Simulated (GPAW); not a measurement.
Two runs on AlAs (F-43m).

It takes space group F-43m (No. 216, cubic). The conventional cell has a = 5.661 Å, b = 5.661 Å, c = 5.661 Å, α = 90.00°, β = 90.00°, γ = 90.00°. Nearest to Al lie 4 As at 2.45 Å. Nearest to As lie 4 Al at 2.45 Å. Farther neighbours are not listed.

```cif
data_structure
_symmetry_space_group_name_H-M 'P 1'
_symmetry_Int_Tables_number 1
_cell_length_a 4.0028
_cell_length_b 4.0028
_cell_length_c 4.0028
_cell_angle_alpha 60.000
_cell_angle_beta 60.000
_cell_angle_gamma 60.000
_cell_volume 45.35
loop_
_atom_site_label
_atom_site_type_symbol
_atom_site_fract_x
_atom_site_fract_y
_atom_site_fract_z
_atom_site_occupancy
Al1 Al 0.00000 0.00000 0.00000 1
As2 As 0.25000 0.25000 0.25000 1
```

The cell and positions come from the Crystallography Open Database and are kept as given unless a step says otherwise.

The first (GPAW, G0W0 on PBE, PAW, 4×4×4 mesh, 143 bands, screening to 125 eV, Godby-Needs plasmon pole) moved the gap on the mesh from 1.43 eV to 2.03 eV.

Q: What gap does the second give (GPAW, G0W0 on PBE, PAW, 4×4×4 mesh, 143 bands, screening to 125 eV, multipole)?

2.06 eV, that is +0.03 eV from the first. These two treatments agree here; that need not hold for other pole counts or grids.

These stock PAW sets were not made for GW; the filled d or f shell of As lies in the frozen core, which bears on start and correction.

In the G0W0 run levels were corrected at 2 k points alone, so a gap called «on the mesh» is the least over those, and an edge elsewhere would be missed.

Measured cost of this study's runs, whether or not they are used above (GPAW, PBE, AlAs, 2 atoms, k-mesh 4×4×4, cutoff 450 eV), all on 4 MPI ranks of Arm Neoverse V2, shared host:

| run | bands | screening cutoff | frequencies | wall time |
| --- | --- | --- | --- | --- |
| states at fixed density | 153 | – | – | 4.5 s |
| G0W0 | 143 | 125 eV | plasmon pole | 19 s |
| G0W0 | 143 | 125 eV | – | 39 s |

Each time is that of one step. Some steps read the files of earlier runs, which need not all be listed here.

[Paths, hosts, dates, memory and timing lines, banners, echoed tables and standing remarks are left out of the program output.]

[Logs are printed without paths, hosts, clocks, repeated set-up lines and the standing remarks that a program may print on its own settings, such as how far it seeks lower states.]

[Runs of the session that timed out or met a known fault of the program may be left out.]

[Hosts, paths, dates, database ids (printed as entryN), source tags and the programs' standing remarks are cut or masked in the printed files.]
